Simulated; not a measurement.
**The antisite O_Br in Na3BrO (Pm-3m) at charge −1**

Wanted: the geometry of O_Br at charge −1 in Na3BrO (Pm-3m), and the states that it brings. We take a cell of 60 host atoms with 1 Br taken out and 1 O put in.

Program: an electronic-structure code. Level of theory: plane-wave PAW DFT, PBEsol and r2SCAN; relaxation and single points of a defect supercell at fixed charge in a uniform background. Results are calculated unless marked as measured.

**1. The starting structure**

The cell holds 60 atoms: 36 Na, 11 Br and 13 O. Cell: a = 10.156 Å, b = 12.847 Å, c = 9.084 Å, α = 90.0°, β = 90.0°, γ = 108.4°. It derives from Na3BrO (space group Pm-3m). Nearest the centre at fractional (0.667, 0.667, 0.500): O57 at 0.00 Å, Na36 at 3.21 Å, Na51 at 3.21 Å, Na52 at 3.21 Å, Na32 at 3.21 Å, Na24 at 3.21 Å, Na33 at 3.21 Å, Na48 at 3.21 Å. The cell carries charge −1.

Screening for the image-charge correction: ε∞ = 3.26, ε0 = 9.40, from a response run on this crystal (DFPT, PBEsol) at that run's own cell.

The cell's shortest repeat is 9.1 Å.

**2. Relaxing the atoms, PBEsol**

Each atom starts 0.05 Å or so off its site in a random direction: a symmetric start keeps its symmetry, and would miss off-centre moves and Jahn–Teller distortions. Forces are taken at one point at (¼, ¼, ¼). The cell holds 1 electron more than the neutral one, with a uniform background that keeps it neutral on the whole.

qm1.relax/input.yaml reads:

```yaml
crystal:
  lattice:
    - [9.08406599, 4.54203299, 0.0]
    - [-9.08406599, 9.08406599, 0.0]
    - [0.0, 0.0, 9.08406599]
  atoms:
    - { symbol: Na, position: [0.16666667, 0.16666667, 0.25] }
    - { symbol: Na, position: [0.5, 0.0, 0.25] }
    - { symbol: Na, position: [0.83333333, 0.33333333, 0.25] }
    - { symbol: Na, position: [0.16666667, 0.41666667, 0.25] }
    - { symbol: Na, position: [0.5, 0.25, 0.25] }
    - { symbol: Na, position: [0.83333333, 0.08333333, 0.25] }
    - { symbol: Na, position: [0.0, 0.25, 0.0] }
    - { symbol: Na, position: [0.33333333, 0.08333333, 0.0] }
    - { symbol: Na, position: [0.66666667, 0.41666667, 0.0] }
    - { symbol: Br, position: [0.0, 0.0, 0.0] }
    - { symbol: Br, position: [0.33333333, 0.33333333, 0.0] }
    - { symbol: Br, position: [0.66666667, 0.16666667, 0.0] }
    - { symbol: O, position: [0.0, 0.25, 0.25] }
    - { symbol: O, position: [0.33333333, 0.08333333, 0.25] }
    - { symbol: O, position: [0.66666667, 0.41666667, 0.25] }
    - { symbol: Na, position: [0.16666667, 0.16666667, 0.75] }
    - { symbol: Na, position: [0.5, 0.0, 0.75] }
    - { symbol: Na, position: [0.83333333, 0.33333333, 0.75] }
    - { symbol: Na, position: [0.16666667, 0.41666667, 0.75] }
    - { symbol: Na, position: [0.5, 0.25, 0.75] }
    - { symbol: Na, position: [0.83333333, 0.08333333, 0.75] }
    - { symbol: Na, position: [0.0, 0.25, 0.5] }
    - { symbol: Na, position: [0.33333333, 0.08333333, 0.5] }
    - { symbol: Na, position: [0.66666667, 0.41666667, 0.5] }
    - { symbol: Br, position: [0.0, 0.0, 0.5] }
    - { symbol: Br, position: [0.33333333, 0.33333333, 0.5] }
    - { symbol: Br, position: [0.66666667, 0.16666667, 0.5] }
    - { symbol: O, position: [0.0, 0.25, 0.75] }
    - { symbol: O, position: [0.33333333, 0.08333333, 0.75] }
    - { symbol: O, position: [0.66666667, 0.41666667, 0.75] }
    - { symbol: Na, position: [0.16666667, 0.66666667, 0.25] }
    - { symbol: Na, position: [0.5, 0.5, 0.25] }
    - { symbol: Na, position: [0.83333333, 0.83333333, 0.25] }
    - { symbol: Na, position: [0.16666667, 0.91666667, 0.25] }
    - { symbol: Na, position: [0.5, 0.75, 0.25] }
    - { symbol: Na, position: [0.83333333, 0.58333333, 0.25] }
    - { symbol: Na, position: [0.0, 0.75, 0.0] }
    - { symbol: Na, position: [0.33333333, 0.58333333, 0.0] }
    - { symbol: Na, position: [0.66666667, 0.91666667, 0.0] }
    - { symbol: Br, position: [0.0, 0.5, 0.0] }
    - { symbol: Br, position: [0.33333333, 0.83333333, 0.0] }
    - { symbol: Br, position: [0.66666667, 0.66666667, 0.0] }
    - { symbol: O, position: [0.0, 0.75, 0.25] }
    - { symbol: O, position: [0.33333333, 0.58333333, 0.25] }
    - { symbol: O, position: [0.66666667, 0.91666667, 0.25] }
    - { symbol: Na, position: [0.16666667, 0.66666667, 0.75] }
    - { symbol: Na, position: [0.5, 0.5, 0.75] }
    - { symbol: Na, position: [0.83333333, 0.83333333, 0.75] }
    - { symbol: Na, position: [0.16666667, 0.91666667, 0.75] }
    - { symbol: Na, position: [0.5, 0.75, 0.75] }
    - { symbol: Na, position: [0.83333333, 0.58333333, 0.75] }
    - { symbol: Na, position: [0.0, 0.75, 0.5] }
    - { symbol: Na, position: [0.33333333, 0.58333333, 0.5] }
    - { symbol: Na, position: [0.66666667, 0.91666667, 0.5] }
    - { symbol: Br, position: [0.0, 0.5, 0.5] }
    - { symbol: Br, position: [0.33333333, 0.83333333, 0.5] }
    - { symbol: O, position: [0.66666667, 0.66666667, 0.5] }
    - { symbol: O, position: [0.0, 0.75, 0.75] }
    - { symbol: O, position: [0.33333333, 0.58333333, 0.75] }
    - { symbol: O, position: [0.66666667, 0.91666667, 0.75] }
  host:
    repeats: [1, 2, 2]
    atoms:
      - { symbol: Na, position: [0.16666667, 0.33333333, 0.5] }
      - { symbol: Na, position: [0.5, 0.0, 0.5] }
      # ... 13 more atoms of the perfect host
total_charge: -1
basis:
  ecutwfc: 420
  xc_grid: 2
hamiltonian:
  xc: pbesol
kpoints:
  mp_grid: { grid: [1, 1, 1], shift: [0.25, 0.25, 0.25] }
scf:
  occupations: { method: fixed }
  max_iter: 60
output:
  forces: true
  charged_corrections:
    epsilon: 3.26
    static_epsilon: 9.4
    defect_position: [0.666667, 0.666667, 0.5]
relax:
  f_tol: 0.02
  max_steps: 80
  random_displacement: { amplitude: 0.05, seed: 6366 }
checkpoint:
  write: "../qm1.relax.run"
  compress: false
  write_wavefunctions: true
  write_every: 100000
```

Started as:

```console
$ dft run input.yaml --threads 4 --pin off --max-ram 7536MiB --backend cpu --events-out ev --progress --plain --runs-dir out
```

Numbers of over 12 decimals in the logs are rounded to 6 here.

Log:

```text
[... repeated set-up lines and file paths are left out, and long positions are rounded to six places ...]
Engine: dft, aarch64-unknown-linux-gnu
Pseudopotentials: kind: paw
Pseudopotential: Na, paw, valence charge 9, recommended cutoff 420 eV (normal), Na.paw
Pseudopotential: Br, paw, valence charge 7, recommended cutoff 420 eV (normal), Br.paw
Pseudopotential: O, paw, valence charge 6, recommended cutoff 420 eV (normal), O.paw
Functional definition: PBEsol
  exchange = pbesol_x
  correlation = pbesol_c
Crystal: 60 atoms, lattice volume = 1124.429 Å³
Basis set: ecut = 420 eV, 22007 PW (Γ), exchange–correlation on 144×180×128 points (8 copies of the dense FFT grid, shifted against one another)
Bands: 300, of which v1, the nominal top of the filled ones, is band 240 counted from 1 (239 counted from 0)
Symmetry: 1 space group operations
k-points: 1
Non-local potential: Na, projectors of the file, l = 0: 3, l = 1: 2, l = 2: 1
Non-local potential: Br, projectors of the file, l = 0: 2, l = 1: 2, l = 2: 2
Non-local potential: O, projectors of the file, l = 0: 2, l = 1: 2, l = 2: 1
PAW form: soft (Blöchl's): semilocal exchange-correlation on the pseudo side does not see the compensation charge
PAW frozen core: Na, regenerated for the run's functional, and the local potential with it (the file was generated under x = pbe(κ = 0.804, μ = 0.219515), c = pbe(β = 0.066725))
PAW frozen core: Br, regenerated for the run's functional, and the local potential with it (the file was generated under x = pbe(κ = 0.804, μ = 0.219515), c = pbe(β = 0.066725))
PAW frozen core: O, regenerated for the run's functional, and the local potential with it (the file was generated under x = pbe(κ = 0.804, μ = 0.219515), c = pbe(β = 0.066725))
PAW one-centre angular grid: Na, 110 points (default); XC on 64 Gauss nodes
PAW one-centre angular grid: Br, 110 points (default); XC on 64 Gauss nodes
PAW one-centre angular grid: O, 110 points (default); XC on 64 Gauss nodes
Initial density: superposition of atomic densities (neutral atoms scaled as one to the charged cell's electrons: chi_scale 0, normalization atom), corrected by the library's trained network
Initial wavefunctions: pseudopotential atomic-orbital guess
Functional: x = pbesol(κ = 0.804, μ = 0.123457), c = pbesol(β = 0.046)
SCF iter   1: F=—  HF=-90566.552584 eV  |F-HF|=—  |Δ(HF+E_count)|=         —  Δρ=1.16e-2  dr2=1.69e0  ethr=1.77e-3  ⟨swp⟩=5.0  Hψ=859  notcnv=0  defer=58
preconditioner: auto → Resta (q_TF=auto, 2.367 Å⁻¹)  ε∞=4.0  [insulator: Δε(μ)=1.990 eV  Ē_g=7.694 eV  n_scr=252 (ndim 8)  ℏωp=13.3 eV  f_vac=0.027  ε∞_Penn≈4.0]
SCF iter   2: F=—  HF=-90566.160745 eV  |F-HF|=—  |Δ(HF+E_count)|=   3.92e-1  Δρ=7.84e-3  dr2=6.18e-1  ethr=3.51e-4  ⟨swp⟩=2.0  Hψ=408  notcnv=0  defer=58
SCF iter   3: F=—  HF=-90566.080372 eV  |F-HF|=—  |Δ(HF+E_count)|=   8.04e-2  Δρ=2.88e-3  dr2=2.37e-1  ethr=1.29e-4  ⟨swp⟩=2.0  Hψ=395  notcnv=0  defer=58
SCF iter   4: F=—  HF=-90566.045881 eV  |F-HF|=—  |Δ(HF+E_count)|=   3.45e-2  Δρ=2.08e-3  dr2=6.49e-2  ethr=4.93e-5  ⟨swp⟩=2.0  Hψ=319  notcnv=0  defer=58
SCF iter   5: F=—  HF=-90566.030719 eV  |F-HF|=—  |Δ(HF+E_count)|=   1.52e-2  Δρ=5.15e-4  dr2=8.03e-3  ethr=1.35e-5  ⟨swp⟩=2.0  Hψ=395  notcnv=0  defer=58
SCF iter   6: F=—  HF=-90566.029210 eV  |F-HF|=—  |Δ(HF+E_count)|=   1.51e-3  Δρ=2.15e-4  dr2=8.25e-4  ethr=1.67e-6  ⟨swp⟩=2.0  Hψ=319  notcnv=0  defer=58
SCF iter   7: F=—  HF=-90566.029483 eV  |F-HF|=—  |Δ(HF+E_count)|=   2.74e-4  Δρ=1.88e-4  dr2=3.72e-4  ethr=1.72e-7  ⟨swp⟩=3.0  Hψ=370  notcnv=0  defer=58
SCF iter   8: F=—  HF=-90566.029424 eV  |F-HF|=—  |Δ(HF+E_count)|=   5.95e-5  Δρ=3.19e-5  dr2=1.17e-5  ethr=7.74e-8  ⟨swp⟩=2.0  Hψ=330  notcnv=0  defer=58
SCF iter   9: F=-90566.029430 eV  HF=-90566.029429 eV  |F-HF|=7.31e-7  |Δ(HF+E_count)|=   5.62e-6  Δρ=1.29e-5  dr2=1.87e-6  ethr=2.08e-9  ⟨swp⟩=4.0  Hψ=776  notcnv=0
SCF 1 converged in 9 iterations: F = -90566.029430 eV  dr2 = 1.87e-6
  greatest PAW one-centre occupation: 0.999 electrons in one spin orbital (limit 2), on the Na atom at site 16 (counted from 0), in its partial waves of l = 0
relax step   1: F+E_penalty+E_count = -90566.02943014 eV  Δ(F+E_penalty+E_count) = +0.000e0 eV  max|allowed force component| = 6.932e-1 eV/Å  Δτ_max = 0.0000 Å  (9 SCF iters, dr2 threshold 1.00e-5 eV, accepted)
[... the SCF cycles and remarks between the steps are left out from here to the last step ...]
relax step   2: F+E_penalty+E_count = -90566.98601076 eV  Δ(F+E_penalty+E_count) = -9.566e-1 eV  max|allowed force component| = 2.311e-1 eV/Å  Δτ_max = 0.1961 Å  (7 SCF iters, dr2 threshold 3.00e-5 eV, accepted)
relax step   3: F+E_penalty+E_count = -90567.14342827 eV  Δ(F+E_penalty+E_count) = -1.574e-1 eV  max|allowed force component| = 1.000e-1 eV/Å  Δτ_max = 0.2000 Å  (8 SCF iters, dr2 threshold 3.34e-6 eV, accepted)
relax step   4: F+E_penalty+E_count = -90567.18852529 eV  Δ(F+E_penalty+E_count) = -4.510e-2 eV  max|allowed force component| = 1.108e-1 eV/Å  Δτ_max = 0.1462 Å  (7 SCF iters, dr2 threshold 1.11e-6 eV, accepted)
relax step   5: F+E_penalty+E_count = -90567.23104641 eV  Δ(F+E_penalty+E_count) = -4.252e-2 eV  max|allowed force component| = 1.137e-1 eV/Å  Δτ_max = 0.1953 Å  (7 SCF iters, dr2 threshold 2.30e-6 eV, accepted)
relax step   6: F+E_penalty+E_count = -90567.24712170 eV  Δ(F+E_penalty+E_count) = -1.608e-2 eV  max|allowed force component| = 9.988e-2 eV/Å  Δτ_max = 0.0557 Å  (6 SCF iters, dr2 threshold 1.29e-5 eV, accepted)
relax step   7: F+E_penalty+E_count = -90567.29676560 eV  Δ(F+E_penalty+E_count) = -4.964e-2 eV  max|allowed force component| = 4.544e-2 eV/Å  Δτ_max = 0.2000 Å  (7 SCF iters, dr2 threshold 7.70e-6 eV, accepted)
relax step   8: F+E_penalty+E_count = -90567.31538249 eV  Δ(F+E_penalty+E_count) = -1.862e-2 eV  max|allowed force component| = 2.056e-2 eV/Å  Δτ_max = 0.1540 Å  (9 SCF iters, dr2 threshold 4.27e-7 eV, accepted)
relax step   9: F+E_penalty+E_count = -90567.31448360 eV  Δ(F+E_penalty+E_count) = +8.989e-4 eV  max|allowed force component| = 4.497e-2 eV/Å  Δτ_max = 0.0632 Å  (9 SCF iters, rejected (line search))
SCF iter   1: F=—  HF=-90567.322175 eV  |F-HF|=—  |Δ(HF+E_count)|=         —  Δρ=1.14e-3  dr2=9.33e-3  ethr=1.90e-5  ⟨swp⟩=5.0  Hψ=589  notcnv=0  defer=58
SCF iter   2: F=—  HF=-90567.319040 eV  |F-HF|=—  |Δ(HF+E_count)|=   3.13e-3  Δρ=5.69e-4  dr2=2.36e-3  ethr=1.94e-6  ⟨swp⟩=2.0  Hψ=517  notcnv=0  defer=58
SCF iter   3: F=—  HF=-90567.318539 eV  |F-HF|=—  |Δ(HF+E_count)|=   5.01e-4  Δρ=4.94e-4  dr2=2.87e-3  ethr=4.92e-7  ⟨swp⟩=2.0  Hψ=481  notcnv=0  defer=58
SCF iter   4: F=—  HF=-90567.318047 eV  |F-HF|=—  |Δ(HF+E_count)|=   4.92e-4  Δρ=5.94e-5  dr2=3.55e-5  ethr=4.92e-7  ⟨swp⟩=2.0  Hψ=317  notcnv=0  defer=58
SCF iter   5: F=—  HF=-90567.316542 eV  |F-HF|=—  |Δ(HF+E_count)|=   1.51e-3  Δρ=3.37e-5  dr2=1.17e-5  ethr=7.40e-9  ⟨swp⟩=2.0  Hψ=484  notcnv=0  defer=56
SCF iter   6: F=—  HF=-90567.316540 eV  |F-HF|=—  |Δ(HF+E_count)|=   1.58e-6  Δρ=1.01e-5  dr2=7.86e-7  ethr=2.44e-9  ⟨swp⟩=2.0  Hψ=329  notcnv=0  defer=56
SCF iter   7: F=-90567.316540 eV  HF=-90567.316540 eV  |F-HF|=2.45e-8  |Δ(HF+E_count)|=   4.09e-7  Δρ=2.41e-6  dr2=5.02e-8  ethr=2.08e-11  ⟨swp⟩=2.0  Hψ=957  notcnv=0
SCF 10 converged in 7 iterations: F = -90567.316540 eV  dr2 = 5.02e-8
relax step  10: F+E_penalty+E_count = -90567.31654043 eV  Δ(F+E_penalty+E_count) = -1.158e-3 eV  max|allowed force component| = 2.396e-3 eV/Å  Δτ_max = 0.0243 Å  (7 SCF iters, accepted)
NSCF: frozen V_eff on 1 k-points
the band table was solved once a step of the walk had ended and its energy, with any forces and stress, was formed, with the checks that follow a solve (1251 applications of the Hamiltonian). They found nothing against the state; [...]
SCF converged after 7 iterations
Free energy (F): -90567.316540 eV
Harris-Foulkes:  -90567.316540 eV  (|F-HF|=2.45e-8)
Internal energy: -90567.316540 eV  (E = F + TS)
E sigma→0 (E₀):  -90567.316540 eV
Fermi energy:    3.792541 eV
--- Per-component energies (eV) ---
  E_band       = -7666.492146
  E_kinetic    = 8106.380827
  E_local      = -54516.437361  (includes V_loc(G=0)·N_el)
  E_nonlocal   = 5584.896313
  E_hartree    = 19661.884716
  E_xc         = -5237.373215
  E_vxc        = -4186.112407  (∫ρ·V_xc dr)
  E_paw        = -35325.703245  (= ΣΔE_a)
  E_vpaw       = -1979.018759  (= ΣTr[D̂ρ^β])
  E_aug_tail   = 0.030439  (compensation charges beyond the density's cutoff)
  E_ewald      = -28844.437706
  E_core_change = 3.442692  (= ΣΔE_core)
  E_smearing   = -0.000000  (= −TS)
  E_closure    = -0.000000  (closes the sum)
  E_deformation_potential = -11.253254  (in the stress; not in F)
  Σ components = -90567.316540   (vs F -90567.316540, Δ=0.00e0)
--- Forces (eV/Å), atoms counted from 1 ---
  atom   1  Na    -0.00006881     0.00004460     0.00105235
  atom   2  Na    -0.00043076    -0.00050699    -0.00105662
  [... 21 atoms left out ...]
  atom  24  Na     0.00094179    -0.00076810     0.00020731
  [... 7 atoms left out ...]
  atom  32  Na    -0.00053195     0.00071424     0.00082716
  atom  33  Na     0.00014952    -0.00084324     0.00091067
  [... 2 atoms left out ...]
  atom  36  Na     0.00125001     0.00083635    -0.00116769
  [... 10 atoms left out ...]
  atom  47  Na    -0.00069559    -0.00239514     0.00146038
  atom  48  Na     0.00034554     0.00061238    -0.00049591
  [... 2 atoms left out ...]
  atom  51  Na    -0.00024790     0.00073898     0.00093703
  atom  52  Na     0.00128449     0.00091160    -0.00009782
  [... 1 atom left out ...]
  atom  54  Na    -0.00189181    -0.00002611     0.00053396
  [... 2 atoms left out ...]
  atom  57  O     -0.00097820    -0.00023717    -0.00092480
  [... 3 atoms left out ...]
  max |Σ_I F_I| component: 1.21e-4 eV/Å
--- Charged-cell corrections in eV (Makov–Payne, q = -1.000 e, ε = 9.400) ---
  F (periodic)     = -90567.316540  (uncorrected; the corrections below are reported, never added to it)
  E_corr1          = +0.204511  (monopole, q²α_M/2εL)
  F Makov-Payne    = -90567.112029  (F + E_corr1; no measured alignment; for a localised charge, not one spread in a band: unchecked)
  no potential alignment in this run, which stands beside a crystal: run the host's input off dft write-host-input, and read the two finished runs by dft place-levels (neither reads a slab, a wire or a sheet, whose cell leaves a vacuum)
--- Band table (eV) ---
  k-point 0: bands = ["-46.7359", "-46.7305", "-46.7291", "-46.7213", [... 292 left out ...] "11.0364", "11.0495", "11.0958", "11.1420"]
--- Relaxed structure (10 steps of the walk, 9 accepted, 0 SCFs on fresh bases) ---
  F+E_penalty+E_count = -90567.31654043 eV   max|allowed force component| = 2.396e-3 eV/Å
  atoms:
    - { symbol: Na, position: [0.167913, 0.168033, 0.250019] }
    - { symbol: Na, position: [0.502066, 0.000873, 0.240512] }
    [... 21 atoms left out ...]
    - { symbol: Na, position: [0.672742, 0.452776, 0.500456] }
    [... 7 atoms left out ...]
    - { symbol: Na, position: [0.508543, 0.510192, 0.259899] }
    - { symbol: Na, position: [0.806265, 0.803410, 0.305381] }
    [... 2 atoms left out ...]
    - { symbol: Na, position: [0.823473, 0.590294, 0.280979] }
    [... 10 atoms left out ...]
    - { symbol: Na, position: [0.510274, 0.511831, 0.739450] }
    - { symbol: Na, position: [0.806205, 0.803199, 0.696129] }
    [... 2 atoms left out ...]
    - { symbol: Na, position: [0.824295, 0.590062, 0.720356] }
    - { symbol: Na, position: [-0.014426, 0.736250, 0.500645] }
    [... 1 atom left out ...]
    - { symbol: Na, position: [0.654747, 0.922579, 0.500607] }
    [... 2 atoms left out ...]
    - { symbol: O, position: [0.733961, 0.657161, 0.501186] }
    [... 3 atoms left out ...]
```

It took 1.9 min on 4 threads of Arm Neoverse V2, shared host; peak memory 2 GiB.

Relaxation path:

```csv
step,energy less that of the first step (eV),largest force component (eV/Å)
1,0.0000,0.6932
2,-0.9566,0.2311
3,-1.1140,0.1000
4,-1.1591,0.1108
5,-1.2016,0.1137
6,-1.2177,0.0999
7,-1.2673,0.0454
8,-1.2860,0.0206
9,-1.2851,0.0450
10,-1.2871,0.0024
```

Relaxation step 9 was tried and not accepted.

The atoms that moved most (Å, from the sites as typed, ahead of the random displacement, the mean shift of all atoms taken out):

```csv
atom,dx,dy,dz,length
O57,0.701,0.222,0.006,0.735
Na33,0.029,-0.392,0.498,0.635
Na48,0.030,-0.394,-0.494,0.633
Na24,-0.270,0.358,0.000,0.449
Na36,-0.150,0.021,0.277,0.315
Na51,-0.140,0.023,-0.274,0.309
Na39,0.266,0.000,0.001,0.266
Na37,-0.223,-0.077,0.001,0.236
```

The largest force component ends at 0.0024 eV/Å, within the tolerance of 0.02 eV/Å. The energy fell by 1.29 eV, counted from the randomly displaced start.

Neighbours of O57 at the end:

```csv
atom,distance (Å)
Na52,2.433
Na51,2.459
Na36,2.462
Na24,2.500
Na48,2.515
Na33,2.522
Na47,3.263
Na32,3.298
```

[end of part 1 of 2]

[Logs are printed without paths, hosts, clocks, repeated set-up lines and the standing remarks that a program may print on its own settings, such as how far it seeks lower states.]

[Hosts, paths, dates, database ids (printed as entryN), source tags and the programs' standing remarks are cut or masked in the printed files.]

[A defect's name tells the site on which it was built; relaxed atoms can leave that site.]

[For some hosts the program warned that the k-mesh of the response run may be too coarse for force constants and the static dielectric constant; such warnings are not shown here.]
